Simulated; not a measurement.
# Te_H (0) in a 64-atom cell of AlH3 (R-3c)

How does the lattice of AlH3 (R-3c) respond to Te_H at charge 0, and which states lie at the filling edge? The model is a cell of 64 host atoms with 1 H taken out and 1 Te put in.

Method: plane-wave PAW DFT, r2SCAN; relaxation and single points of a defect supercell.

## Step 1: Starting point

The cell holds 64 atoms: 16 Al, 47 H and 1 Te. Its edges and angles: a = 9.364 Å, b = 9.364 Å, c = 9.364 Å, α = 56.5°, β = 56.5°, γ = 56.5°. It derives from AlH3 (space group R-3c). Nearest the centre at fractional (0.375, 0.561, 0.689): Te28 at 0.00 Å, Al25 at 1.71 Å, Al58 at 1.71 Å, H31 at 2.41 Å, H23 at 2.41 Å, H29 at 2.41 Å, H13 at 2.41 Å, H32 at 2.42 Å.

The host's dielectric constants go in as inputs: (4.62, 4.62, 4.82) for the electrons alone, (11.29, 11.29, 13.67) with the ions, computed on the host (DFPT, PBEsol, on the r2SCAN cell), and a cell off the functional's own equilibrium shifts the ionic part.

The cell's shortest repeat is 8.9 Å.

The run is spin-polarised, with the moment locked to 1 μB.

## Step 2: Relaxation, r2SCAN

Random displacements of about 0.05 Å break the site symmetry at the start, so that the relaxation can reach a distorted minimum if there is one. Forces are taken at the zone centre alone. The electron count is odd, so at least one spin is unpaired; this run locks the moment at 1 μB.

Contents of q0_M1.relax_smeared/input.yaml:

```yaml
crystal:
  lattice:
    - [4.43282735, 2.5592941, 7.84086127]
    - [-4.43282735, 2.5592941, 7.84086127]
    - [0.0, -5.11858809, 7.8408613]
  atoms:
    - { symbol: Al, position: [0.25, 0.25, 0.25] }
    - { symbol: Al, position: [0.0, 0.0, 0.0] }
    - { symbol: H, position: [0.18866411, 0.375, 0.06133589] }
    - { symbol: H, position: [0.375, 0.06133589, 0.18866411] }
    - { symbol: H, position: [0.43866411, 0.31133589, 0.125] }
    - { symbol: H, position: [0.125, 0.43866411, 0.31133589] }
    - { symbol: H, position: [0.31133589, 0.125, 0.43866411] }
    - { symbol: H, position: [0.06133589, 0.18866411, 0.375] }
    - { symbol: Al, position: [0.25, 0.25, 0.75] }
    - { symbol: Al, position: [0.0, 0.0, 0.5] }
    - { symbol: H, position: [0.18866411, 0.375, 0.56133589] }
    - { symbol: H, position: [0.375, 0.06133589, 0.68866411] }
    - { symbol: H, position: [0.43866411, 0.31133589, 0.625] }
    - { symbol: H, position: [0.125, 0.43866411, 0.81133589] }
    - { symbol: H, position: [0.31133589, 0.125, 0.93866411] }
    - { symbol: H, position: [0.06133589, 0.18866411, 0.875] }
    - { symbol: Al, position: [0.25, 0.75, 0.25] }
    - { symbol: Al, position: [0.0, 0.5, 0.0] }
    - { symbol: H, position: [0.18866411, 0.875, 0.06133589] }
    - { symbol: H, position: [0.375, 0.56133589, 0.18866411] }
    - { symbol: H, position: [0.43866411, 0.81133589, 0.125] }
    - { symbol: H, position: [0.125, 0.93866411, 0.31133589] }
    - { symbol: H, position: [0.31133589, 0.625, 0.43866411] }
    - { symbol: H, position: [0.06133589, 0.68866411, 0.375] }
    - { symbol: Al, position: [0.25, 0.75, 0.75] }
    - { symbol: Al, position: [0.0, 0.5, 0.5] }
    - { symbol: H, position: [0.18866411, 0.875, 0.56133589] }
    - { symbol: Te, position: [0.375, 0.56133589, 0.68866411] }
    - { symbol: H, position: [0.43866411, 0.81133589, 0.625] }
    - { symbol: H, position: [0.125, 0.93866411, 0.81133589] }
    - { symbol: H, position: [0.31133589, 0.625, 0.93866411] }
    - { symbol: H, position: [0.06133589, 0.68866411, 0.875] }
    - { symbol: Al, position: [0.75, 0.25, 0.25] }
    - { symbol: Al, position: [0.5, 0.0, 0.0] }
    - { symbol: H, position: [0.68866411, 0.375, 0.06133589] }
    - { symbol: H, position: [0.875, 0.06133589, 0.18866411] }
    - { symbol: H, position: [0.93866411, 0.31133589, 0.125] }
    - { symbol: H, position: [0.625, 0.43866411, 0.31133589] }
    - { symbol: H, position: [0.81133589, 0.125, 0.43866411] }
    - { symbol: H, position: [0.56133589, 0.18866411, 0.375] }
    - { symbol: Al, position: [0.75, 0.25, 0.75] }
    - { symbol: Al, position: [0.5, 0.0, 0.5] }
    - { symbol: H, position: [0.68866411, 0.375, 0.56133589] }
    - { symbol: H, position: [0.875, 0.06133589, 0.68866411] }
    - { symbol: H, position: [0.93866411, 0.31133589, 0.625] }
    - { symbol: H, position: [0.625, 0.43866411, 0.81133589] }
    - { symbol: H, position: [0.81133589, 0.125, 0.93866411] }
    - { symbol: H, position: [0.56133589, 0.18866411, 0.875] }
    - { symbol: Al, position: [0.75, 0.75, 0.25] }
    - { symbol: Al, position: [0.5, 0.5, 0.0] }
    - { symbol: H, position: [0.68866411, 0.875, 0.06133589] }
    - { symbol: H, position: [0.875, 0.56133589, 0.18866411] }
    - { symbol: H, position: [0.93866411, 0.81133589, 0.125] }
    - { symbol: H, position: [0.625, 0.93866411, 0.31133589] }
    - { symbol: H, position: [0.81133589, 0.625, 0.43866411] }
    - { symbol: H, position: [0.56133589, 0.68866411, 0.375] }
    - { symbol: Al, position: [0.75, 0.75, 0.75] }
    - { symbol: Al, position: [0.5, 0.5, 0.5] }
    - { symbol: H, position: [0.68866411, 0.875, 0.56133589] }
    - { symbol: H, position: [0.875, 0.56133589, 0.68866411] }
    - { symbol: H, position: [0.93866411, 0.81133589, 0.625] }
    - { symbol: H, position: [0.625, 0.93866411, 0.81133589] }
    - { symbol: H, position: [0.81133589, 0.625, 0.93866411] }
    - { symbol: H, position: [0.56133589, 0.68866411, 0.875] }
  host:
    repeats: [2, 2, 2]
    atoms:
      - { symbol: Al, position: [0.5, 0.5, 0.5] }
      - { symbol: Al, position: [0.0, 0.0, 0.0] }
      # ... 6 more atoms of the perfect host
basis:
  ecutwfc: 500
  xc_grid: 2
hamiltonian:
  xc: r2scan
kpoints:
  mp_grid: { grid: [1, 1, 1] }
magnetization:
  spin_polarized: true
  initial_magnetization: 1
  spin_locking: { lock_magnetization: hard }
scf:
  occupations: { method: fermi_dirac, width: 0.01 }
  max_iter: 80
output:
  forces: true
  charged_corrections:
    epsilon: [4.62, 4.62, 4.82]
    static_epsilon: [11.29, 11.29, 13.67]
    defect_position: [0.375, 0.561336, 0.688664]
relax:
  f_tol: 0.01
  max_steps: 80
  random_displacement: { amplitude: 0.05, seed: 8025 }
checkpoint:
  write: "../q0_M1.relax_smeared.run"
  compress: false
  write_wavefunctions: true
  write_every: 100000
```

Launch:

```bash
$ dft run input.yaml --threads 4 --pin off --max-ram 7536MiB --backend cpu --events-out ev --progress --plain --runs-dir out
```

Numbers of over 12 decimals in the logs are rounded to 6 here.

The program printed:

```text
[... repeated set-up lines and file paths are left out, and long positions are rounded to six places ...]
Warning: This run holds its total moment fixed (magnetization.spin_locking.lock_magnetization: hard) and mixes its density by anderson or broyden (scf.mixing.algorithm, typed or taken by auto). [...]
Engine: dft, aarch64-unknown-linux-gnu
Pseudopotentials: kind: paw
Pseudopotential: Al, paw, valence charge 3, recommended cutoff 500 eV (meta_gga), Al.paw
Pseudopotential: H, paw, valence charge 1, recommended cutoff 500 eV (meta_gga), H.paw
Pseudopotential: Te, paw, valence charge 16, recommended cutoff 500 eV (meta_gga), Te.paw
Functional definition: r2SCAN
  parameter k0 = 0.174
  parameter k1 = 0.065
  parameter a1 = 4.9479
  exchange = r2scan_x(k0 = k0, k1 = k1, a1 = a1)
  correlation = r2scan_c
Crystal: 64 atoms, lattice volume = 533.723 Å³
Basis set: ecut = 500 eV, 13541 PW (Γ), exchange–correlation on 144×144×144 points (8 copies of the dense FFT grid, shifted against one another)
Bands: 120, of which v1, the nominal top of the filled ones, is band 56 counted from 1 (55 counted from 0)
Symmetry: 1 space group operations
k-points: 1
Non-local potential: Al, projectors of the file, l = 0: 2, l = 1: 2, l = 2: 1
Non-local potential: H, projectors of the file, l = 0: 2, l = 1: 1
Non-local potential: Te, projectors of the file, l = 0: 2, l = 1: 2, l = 2: 2, l = 3: 2
PAW form: soft (Blöchl's): semilocal exchange-correlation on the pseudo side does not see the compensation charge
PAW frozen core: Al, regenerated for the run's functional (the file was generated under x = pbe(κ = 0.804, μ = 0.219515), c = pbe(β = 0.066725))
PAW frozen core: Te, regenerated for the run's functional (the file was generated under x = pbe(κ = 0.804, μ = 0.219515), c = pbe(β = 0.066725))
PAW one-centre angular grid: Al, 302 points (default); XC on 160 Gauss nodes
PAW one-centre angular grid: H, 302 points (default); XC on 160 Gauss nodes
PAW one-centre angular grid: Te, 590 points (default); XC on 160 Gauss nodes
Initial density: superposition of atomic densities (chi_scale 0.1, normalization cell, long waves kept (reshape's long-wave potential 0.09 eV rms))
Starting moments: Σ|m| = 1 μB on 64 of 64 sites
Initial wavefunctions: pseudopotential atomic-orbital guess
Functional: x = r2scan, c = r2scan; τ floored in thin density (d = 2e-4 eV/Å³)
SCF iter   1: F=—  HF=-16373.865366 eV  |F-HF|=—  |Δ(HF+E_count)|=         —  Δρ=4.68e-2 (↑4.60e-2 ↓4.68e-2)  dr2=3.66e1  dr2_τ=1.21e-1  dr2_m=4.92e-2  M=1.000 μB ∫|m|=1.021 μB  β_m=1.20  ethr=3.10e-3  ⟨swp⟩=6.0  Hψ=1176  notcnv=0  defer=96
preconditioner: auto → Resta (q_TF=auto, 2.100 Å⁻¹)  ε∞=2.6  [insulator: Δε(μ)=0.370 eV  Ē_g=12.661 eV  σ=0.010 eV  W_gap=1.00  n_scr=70 (ndim 8)  ℏωp=16.2 eV  f_vac=0.000  D(μ)=0.00/eV (n_scr^D=0)  ε∞_Penn≈2.6]
spin=Collinear: Resta preconditioning applied to the charge; magnetization (m = ρ↑ − ρ↓) channel mixes plain (no charge-response kernel on spin).
SCF iter   2: F=—  HF=-16371.157917 eV  |F-HF|=—  |Δ(HF+E_count)|=    2.71e0  Δρ=3.32e-2 (↑3.32e-2 ↓3.29e-2)  dr2=1.83e1  dr2_τ=9.10e-2  dr2_m=1.15e-3  M=1.000 μB ∫|m|=1.155 μB  β_m=1.20  ethr=3.10e-3  ⟨swp⟩=3.0  Hψ=398  notcnv=0  defer=118  κ⁻¹=1.0e0(r=1)
SCF iter   3: F=—  HF=-16368.847150 eV  |F-HF|=—  |Δ(HF+E_count)|=    2.31e0  Δρ=5.10e-3 (↑4.93e-3 ↓5.10e-3)  dr2=7.21e-1  dr2_τ=3.11e-3  dr2_m=3.71e-3  M=1.000 μB ∫|m|=1.279 μB  β_m=1.20  ethr=3.10e-3  ⟨swp⟩=2.5  Hψ=327  notcnv=0  defer=118  κ⁻¹=8.4e-3(r=2)
SCF iter   4: F=—  HF=-16368.875509 eV  |F-HF|=—  |Δ(HF+E_count)|=   2.84e-2  Δρ=2.71e-3 (↑2.71e-3 ↓2.57e-3)  dr2=1.34e-1  dr2_τ=1.38e-3  dr2_m=9.12e-4  M=1.000 μB ∫|m|=1.183 μB  β_m=1.20  ethr=6.49e-4  ⟨swp⟩=2.5  Hψ=389  notcnv=0  defer=118  κ⁻¹=3.6e-3(r=3)
SCF iter   5: F=—  HF=-16368.913797 eV  |F-HF|=—  |Δ(HF+E_count)|=   3.83e-2  Δρ=1.36e-3 (↑1.35e-3 ↓1.36e-3)  dr2=1.81e-2  dr2_τ=5.06e-4  dr2_m=1.96e-4  M=1.000 μB ∫|m|=1.180 μB  β_m=1.20  ethr=1.21e-4  ⟨swp⟩=2.5  Hψ=235  notcnv=0  defer=118  κ⁻¹=3.7e-4(r=4)
SCF iter   6: F=—  HF=-16368.922497 eV  |F-HF|=—  |Δ(HF+E_count)|=   8.70e-3  Δρ=7.16e-4 (↑7.10e-4 ↓7.16e-4)  dr2=5.02e-3  dr2_τ=1.45e-4  dr2_m=7.57e-5  M=1.000 μB ∫|m|=1.192 μB  β_m=1.20  ethr=1.63e-5  ⟨swp⟩=2.5  Hψ=238  notcnv=0  defer=118  κ⁻¹=1.6e-4(r=5)
SCF iter   7: F=—  HF=-16368.926873 eV  |F-HF|=—  |Δ(HF+E_count)|=   4.38e-3  Δρ=1.57e-4 (↑1.57e-4 ↓1.41e-4)  dr2=3.98e-4  dr2_τ=3.27e-6  dr2_m=2.21e-5  M=1.000 μB ∫|m|=1.187 μB  β_m=1.20  ethr=4.53e-6  ⟨swp⟩=2.0  Hψ=221  notcnv=0  defer=118  κ⁻¹=2.0e-5(r=6)
SCF iter   8: F=—  HF=-16368.927200 eV  |F-HF|=—  |Δ(HF+E_count)|=   3.28e-4  Δρ=7.55e-5 (↑6.92e-5 ↓7.55e-5)  dr2=1.20e-4  dr2_τ=6.41e-7  dr2_m=9.38e-7  M=1.000 μB ∫|m|=1.183 μB  β_m=1.20  ethr=3.59e-7  ⟨swp⟩=2.0  Hψ=232  notcnv=0  defer=118  κ⁻¹=3.0e-6(r=7)
SCF iter   9: F=—  HF=-16368.927234 eV  |F-HF|=—  |Δ(HF+E_count)|=   3.41e-5  Δρ=3.14e-5 (↑3.12e-5 ↓3.14e-5)  dr2=1.63e-5  dr2_τ=1.44e-7  dr2_m=5.75e-7  M=1.000 μB ∫|m|=1.184 μB  β_m=1.20  ethr=1.08e-7  ⟨swp⟩=2.0  Hψ=233  notcnv=0  defer=118  κ⁻¹=5.3e-7(r=8)
SCF iter  10: F=—  HF=-16368.927244 eV  |F-HF|=—  |Δ(HF+E_count)|=   9.13e-6  Δρ=1.75e-5 (↑1.75e-5 ↓1.73e-5)  dr2=4.58e-6  dr2_τ=6.04e-8  dr2_m=2.89e-8  M=1.000 μB ∫|m|=1.184 μB  β_m=1.20  ethr=1.47e-8  ⟨swp⟩=2.0  Hψ=223  notcnv=0  defer=118  κ⁻¹=1.5e-7(r=8)
SCF iter  11: F=—  HF=-16368.927246 eV  |F-HF|=—  |Δ(HF+E_count)|=   2.41e-6  Δρ=7.60e-6 (↑7.60e-6 ↓6.92e-6)  dr2=6.65e-7  dr2_τ=1.08e-8  dr2_m=2.06e-8  M=1.000 μB ∫|m|=1.184 μB  β_m=1.20  ethr=2.25e-9  ⟨swp⟩=4.0  Hψ=571  notcnv=0  κ⁻¹=1.4e-6(r=8)
SCF iter  12: F=-16368.927247 eV  HF=-16368.927247 eV  |F-HF|=1.92e-8  |Δ(HF+E_count)|=   5.20e-7  Δρ=3.40e-6 (↑3.06e-6 ↓3.40e-6)  dr2=1.63e-7  dr2_τ=1.70e-9  dr2_m=4.05e-9  M=1.000 μB ∫|m|=1.184 μB  ethr=5.99e-10  ⟨swp⟩=3.0  Hψ=460  notcnv=0
SCF 1 converged in 12 iterations: F = -16368.927247 eV  dr2 = 1.63e-7
  greatest PAW one-centre occupation: 1.005 electrons in one spin orbital (limit 2), on the Te atom at site 27 (counted from 0), in its partial waves of l = 2
relax step   1: F+E_penalty+E_count = -16368.92724654 eV  Δ(F+E_penalty+E_count) = +0.000e0 eV  max|allowed force component| = 3.329e1 eV/Å  Δτ_max = 0.0000 Å  (12 SCF iters, dr2 threshold 2.50e-6 eV, accepted)
[... the SCF cycles and remarks between the steps are left out from here to the last step ...]
relax step   2: F+E_penalty+E_count = -16382.16522469 eV  Δ(F+E_penalty+E_count) = -1.324e1 eV  max|allowed force component| = 1.295e1 eV/Å  Δτ_max = 0.1950 Å  (8 SCF iters, dr2 threshold 1.00e-4 eV, accepted)
[...]
relax step   8: F+E_penalty+E_count = -16390.11749669 eV  Δ(F+E_penalty+E_count) = -7.019e-3 eV  max|allowed force component| = 1.030e-1 eV/Å  Δτ_max = 0.0413 Å  (7 SCF iters, dr2 threshold 1.29e-5 eV, accepted)
relax step   9: F+E_penalty+E_count = -16390.12153800 eV  Δ(F+E_penalty+E_count) = -4.041e-3 eV  max|allowed force component| = 1.991e-2 eV/Å  Δτ_max = 0.0216 Å  (8 SCF iters, dr2 threshold 2.14e-6 eV, accepted)
SCF iter   1: F=—  HF=-16390.121840 eV  |F-HF|=—  |Δ(HF+E_count)|=         —  Δρ=2.44e-4 (↑2.44e-4 ↓2.43e-4)  dr2=8.90e-4  dr2_τ=3.36e-5  dr2_m=3.20e-6  M=1.000 μB ∫|m|=1.219 μB  β_m=1.20  ethr=7.81e-6  ⟨swp⟩=5.0  Hψ=516  notcnv=0  defer=112
SCF iter   2: F=—  HF=-16390.121799 eV  |F-HF|=—  |Δ(HF+E_count)|=   4.11e-5  Δρ=1.76e-4 (↑1.76e-4 ↓1.76e-4)  dr2=4.61e-4  dr2_τ=1.24e-6  dr2_m=1.89e-7  M=1.000 μB ∫|m|=1.219 μB  β_m=1.20  ethr=8.02e-7  ⟨swp⟩=1.5  Hψ=277  notcnv=0  defer=112  κ⁻¹=1.0e0(r=1)
SCF iter   3: F=—  HF=-16390.121756 eV  |F-HF|=—  |Δ(HF+E_count)|=   4.30e-5  Δρ=4.96e-5 (↑4.91e-5 ↓4.96e-5)  dr2=3.80e-5  dr2_τ=9.51e-8  dr2_m=2.19e-7  M=1.000 μB ∫|m|=1.219 μB  β_m=1.20  ethr=4.15e-7  ⟨swp⟩=2.5  Hψ=239  notcnv=0  defer=112  κ⁻¹=7.6e-2(r=2)
SCF iter   4: F=—  HF=-16390.121864 eV  |F-HF|=—  |Δ(HF+E_count)|=   1.07e-4  Δρ=1.35e-5 (↑1.32e-5 ↓1.35e-5)  dr2=4.52e-6  dr2_τ=7.88e-9  dr2_m=1.96e-8  M=1.000 μB ∫|m|=1.219 μB  β_m=1.20  ethr=3.42e-8  ⟨swp⟩=1.5  Hψ=178  notcnv=0  defer=112  κ⁻¹=6.2e-3(r=3)
SCF iter   5: F=—  HF=-16390.121863 eV  |F-HF|=—  |Δ(HF+E_count)|=   9.21e-8  Δρ=4.94e-6 (↑4.94e-6 ↓4.75e-6)  dr2=3.67e-7  dr2_τ=3.18e-9  dr2_m=1.16e-8  M=1.000 μB ∫|m|=1.219 μB  β_m=1.20  ethr=4.07e-9  ⟨swp⟩=2.0  Hψ=239  notcnv=0  defer=112  κ⁻¹=6.1e-4(r=4)
SCF iter   6: F=—  HF=-16390.121864 eV  |F-HF|=—  |Δ(HF+E_count)|=   1.67e-7  Δρ=2.71e-6 (↑2.68e-6 ↓2.71e-6)  dr2=1.11e-7  dr2_τ=9.44e-10  dr2_m=8.97e-10  M=1.000 μB ∫|m|=1.219 μB  β_m=1.20  ethr=9.01e-11  ⟨swp⟩=4.0  Hψ=571  notcnv=0  κ⁻¹=1.7e-4(r=5)
SCF iter   7: F=—  HF=-16390.121864 eV  |F-HF|=—  |Δ(HF+E_count)|=   7.83e-8  Δρ=1.21e-6 (↑1.21e-6 ↓1.20e-6)  dr2=1.68e-8  dr2_τ=2.15e-10  dr2_m=4.52e-10  M=1.000 μB ∫|m|=1.219 μB  β_m=1.20  ethr=9.01e-11  ⟨swp⟩=4.0  Hψ=462  notcnv=0  κ⁻¹=3.8e-5(r=6)
SCF iter   8: F=-16390.121864 eV  HF=-16390.121864 eV  |F-HF|=3.22e-9  |Δ(HF+E_count)|=   2.01e-8  Δρ=5.28e-7 (↑5.28e-7 ↓5.25e-7)  dr2=3.65e-9  dr2_τ=3.55e-11  dr2_m=4.43e-11  M=1.000 μB ∫|m|=1.219 μB  ethr=1.51e-11  ⟨swp⟩=3.0  Hψ=460  notcnv=0
SCF 10 converged in 8 iterations: F = -16390.121864 eV  dr2 = 3.65e-9
relax step  10: F+E_penalty+E_count = -16390.12186375 eV  Δ(F+E_penalty+E_count) = -3.257e-4 eV  max|allowed force component| = 5.051e-3 eV/Å  Δτ_max = 0.0069 Å  (8 SCF iters, accepted)
NSCF: frozen V_eff on 1 k-points
the band table was solved once a step of the walk had ended and its energy, with any forces and stress, was formed, with the checks that follow a solve (1538 applications of the Hamiltonian). They found nothing against the state; [...]
iter 1 solved again at ethr=3.29e-12 eV; its pass at ethr=3.10e-3 eV (dr2=3.65e-9 eV) is discarded
SCF iter   1: F=—  HF=-16390.121864 eV  |F-HF|=—  |Δ(HF+E_count)|=         —  Δρ=5.28e-7 (↑5.28e-7 ↓5.24e-7)  dr2=3.65e-9  dr2_τ=3.54e-11  dr2_m=4.43e-11  M=1.000 μB ∫|m|=1.219 μB  β_m=1.20  ethr=3.29e-12  ⟨swp⟩=1.0  Hψ=666  notcnv=0
SCF iter   2: F=-16390.121864 eV  HF=-16390.121864 eV  |F-HF|=2.11e-9  |Δ(HF+E_count)|=   1.70e-9  Δρ=3.84e-7 (↑3.84e-7 ↓3.82e-7)  dr2=1.89e-9  dr2_τ=1.79e-11  dr2_m=2.71e-12  M=1.000 μB ∫|m|=1.219 μB  ethr=3.29e-12  ⟨swp⟩=2.0  Hψ=359  notcnv=0
SCF 11 converged in 2 iterations: F = -16390.121864 eV  dr2 = 1.89e-9
NSCF: frozen V_eff on 1 k-points
the band table was solved once a step of the walk had ended and its energy, with any forces and stress, was formed, with the checks that follow a solve (950 applications of the Hamiltonian). They found nothing against the state; [...]
SCF converged after 2 iterations
Stability not checked: this state was not tested for a lower state beside it, because the mixer in use, unlike msr1, does not test its closes by its own steps (another_mixer; see scf.mixing.algorithm and scf.lower_state_search)
Magnetization: 1.0000 μB (56.0000 up, 55.0000 down)
Absolute magnetization: 1.2259 μB (∫|ρ↑−ρ↓|, with the PAW one-centre terms)
Spin contamination: 0.0070 ħ² per cell (⟨S²⟩ above its minimum at these occupations)
Per-site moments (μB) at R_I (Å): [(0.00258907, 0.695076), (0.00192946, 0.691635), (0.00161494, 0.691928), [... 61 left out ...]
Free energy (F): -16390.121864 eV
Harris-Foulkes:  -16390.121864 eV  (|F-HF|=2.11e-9)
Internal energy: -16390.121864 eV  (E = F + TS)
E sigma→0 (E₀):  -16390.121864 eV
Fermi energy:    3.894403 (↑ 4.138195, ↓ 3.524750) eV
--- Per-component energies (eV) ---
  E_band       = -498.477451
  E_kinetic    = 1257.702691
  E_local      = -2866.107228  (includes V_loc(G=0)·N_el)
  E_nonlocal   = -94.148295
  E_hartree    = 1431.001613
  E_xc         = -1152.075295
  E_vxc        = -1231.552167  (∫ρ·V_xc dr)
  E_paw        = -12281.510770  (= ΣΔE_a)
  E_vpaw       = -479.168310  (= ΣTr[D̂ρ^β])
  E_aug_tail   = -0.022647  (compensation charges beyond the density's cutoff)
  E_vtau       = 52.815271  (kinetic-family band-sum trace: ∫τ·v_τ [+ j·A + Jᵃ·Aᵃ] dr)
  E_ewald      = -2684.285059
  E_core_change = -0.676873  (= ΣΔE_core)
  E_smearing   = -0.000000  (= −TS)
  E_closure    = -0.000000  (closes the sum)
  Σ components = -16390.121864   (vs F -16390.121864, Δ=0.00e0)
--- Forces (eV/Å), atoms counted from 1 ---
  atom   1  Al    -0.00144985     0.00033601     0.00021412
  atom   2  Al     0.00267274    -0.00033969    -0.00371821
  [... 10 atoms left out ...]
  atom  13  H      0.00113657    -0.00407743     0.00137279
  [... 9 atoms left out ...]
  atom  23  H     -0.00007194     0.00006548     0.00039772
  [... 1 atom left out ...]
  atom  25  Al     0.00188332    -0.00215800     0.00274338
  [... 1 atom left out ...]
  atom  27  H      0.00085247    -0.00109513     0.00194610
  atom  28  Te    -0.00348121    -0.00036095    -0.00318311
  atom  29  H     -0.00209234    -0.00145741    -0.00297247
  [... 1 atom left out ...]
  atom  31  H     -0.00006177     0.00100797    -0.00344882
  atom  32  H     -0.00078902     0.00088876     0.00061679
  [... 10 atoms left out ...]
  atom  43  H      0.00119492     0.00162345    -0.00170192
  [... 14 atoms left out ...]
  atom  58  Al    -0.00420828    -0.00431231     0.00153747
  [... 6 atoms left out ...]
  max |Σ_I F_I| component: 3.43e-5 eV/Å
--- Band table (eV) ---
  k-point 0 ↑: bands = ["-33.7907", "-33.7566", "-33.6858", "-33.5574", [... 112 left out ...] "13.7965", "13.9153", "14.0379", "14.1831"]
  k-point 0 ↓: bands = ["-33.6757", "-33.6495", "-33.5833", "-33.5379", [... 112 left out ...] "13.8465", "13.9656", "14.1103", "14.2592"]
--- Relaxed structure (10 steps of the walk, 10 accepted, 0 SCFs on fresh bases) ---
  F+E_penalty+E_count = -16390.12186375 eV   max|allowed force component| = 5.051e-3 eV/Å
  atoms:
    - { symbol: Al, position: [0.241263, 0.253657, 0.255065] }
    - { symbol: Al, position: [-0.007799, 0.007406, 0.011341] }
    [... 10 atoms left out ...]
    - { symbol: H, position: [0.454092, 0.290539, 0.580530] }
    [... 9 atoms left out ...]
    - { symbol: H, position: [0.319612, 0.619895, 0.429398] }
    [... 1 atom left out ...]
    - { symbol: Al, position: [0.216973, 0.795005, 0.763897] }
    [... 1 atom left out ...]
    - { symbol: H, position: [0.184797, 0.877759, 0.565646] }
    - { symbol: Te, position: [0.374946, 0.478155, 0.771896] }
    - { symbol: H, position: [0.430079, 0.820701, 0.630246] }
    [... 1 atom left out ...]
    - { symbol: H, position: [0.295507, 0.669352, 0.959737] }
    - { symbol: H, position: [0.018789, 0.716952, 0.899464] }
    [... 10 atoms left out ...]
    - { symbol: H, position: [0.730856, 0.350549, 0.533186] }
    [... 14 atoms left out ...]
    - { symbol: Al, position: [0.532700, 0.486059, 0.455085] }
    [... 6 atoms left out ...]
```

Elapsed: 89 s, on 4 threads of Arm Neoverse V2, shared host; peak memory 1.2 GiB.

[end of part 1 of 2]

[Logs are printed without paths, hosts, clocks, repeated set-up lines and the standing remarks that a program may print on its own settings, such as how far it seeks lower states.]

[Hosts, paths, dates, database ids (printed as entryN), source tags and the programs' standing remarks are cut or masked in the printed files.]

[A defect's name tells the site on which it was built; relaxed atoms can leave that site.]

[For some hosts the program warned that the k-mesh of the response run may be too coarse for force constants and the static dielectric constant; such warnings are not shown here.]
